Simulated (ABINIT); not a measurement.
Related calculations, starting from TiO2 (Rutile).

It takes space group P4_2/mnm (No. 136, tetragonal). Conventional cell: a = 4.592 Å, b = 4.592 Å, c = 2.957 Å, α = 90.00°, β = 90.00°, γ = 90.00°. Ti has 6 O at 1.95 to 1.98 Å nearest. Nearest to O lie 3 Ti at 1.95 to 1.98 Å. Farther neighbours and most contacts between anions are not listed.

```
Ti O
1.0
     4.59220    0.00000    0.00000
     0.00000    4.59220    0.00000
     0.00000    0.00000    2.95740
Ti O
2 4
Direct
  0.00000 0.00000 0.00000
  0.50000 0.50000 0.50000
  0.30496 0.30496 0.00000
  0.19504 0.80496 0.50000
  0.69504 0.69504 0.00000
  0.80496 0.19504 0.50000
```

The cell and positions come from the Crystallography Open Database and are kept as given unless a step says otherwise.

One G0W0 run on PBE (2×2×4 mesh, 157 bands, screening to 130.6 eV, Godby-Needs plasmon pole) corrected all points of the mesh. The rows give the highest filled level at some of them and its correction, each set counted from its own valence top. Program: ABINIT 10.8.3.

```csv
k point,PBE level (eV),correction (eV)
"(0.000, 0.000, 0.500)",-1.423,-0.232
"(0.500, 0.000, 0.500)",-1.032,-0.175
"(0.500, 0.000, 0.250)",-0.8459,-0.120
"(0.500, 0.500, 0.500)",-0.6766,-0.103
"(0.000, 0.000, 0.250)",-0.4634,-0.098
Γ,0,0.000
```

Q: Fit the values against the PBE level by a straight line and predict the withheld point, (0.500, 0.500, 0.000) (PBE level = -1.062). How good is the prediction?

Least squares: the means are x = -0.7402 and y = -0.121 eV; Σ(x − x̄)(y − ȳ) = 0.1883 and Σ(x − x̄)² = 1.192, so the slope is 0.158.

correction: -0.004 +0.1580 x eV, with an r.m.s. residual of 0.012 eV. It predicts -0.172 eV; the run gave -0.135 eV, a miss of +0.037 eV, 16 % of the range of the series. The form holds roughly.

A rigid shift has slope zero. Here the highest filled band is stretched by 15.8 %, and over these points the correction spans 0.23 eV.

Limits: not at the basis limit; coarse k mesh.

Wall times in the study that this comes from, which may hold more runs than are used here (ABINIT, PBE, TiO2, 6 atoms, cutoff 38 Ha), all on 8 MPI ranks of Arm Neoverse V2, shared host:

| run | k-mesh | bands | screening cutoff | frequencies | wall time |
| --- | --- | --- | --- | --- | --- |
| SCF | 4×4×8 | – | – | – | 29 s |
| states at fixed density | 2×2×4 | 165 | – | – | 1.9 min |
| screening | 2×2×4 | 157 | 4.8 Ha | plasmon pole | 29 s |
| G0W0 self-energy | 2×2×4 | 157 | 4.8 Ha | plasmon pole | 70 s |

Each time is that of one step. Some steps read the files of earlier runs, which need not all be listed here.

[Paths, hosts, dates, memory and timing lines, banners, echoed tables and standing remarks are left out of the program output.]

[Logs are printed without paths, hosts, clocks, repeated set-up lines and the standing remarks that a program may print on its own settings, such as how far it seeks lower states.]

[Runs of the session that timed out or met a known fault of the program may be left out.]

[Hosts, paths, dates, database ids (printed as entryN), source tags and the programs' standing remarks are cut or masked in the printed files.]

[G0W0 gaps are taken among the corrected bands and points alone; a level outside them can change the order at an edge.]

[Where the unnamed code stands beside ABINIT at settings called matched, ABINIT's density can come from a denser mesh and the files from another edition; pairs whose starting gaps differed by over 0.03 eV were left out, so agreement reads better than it is.]
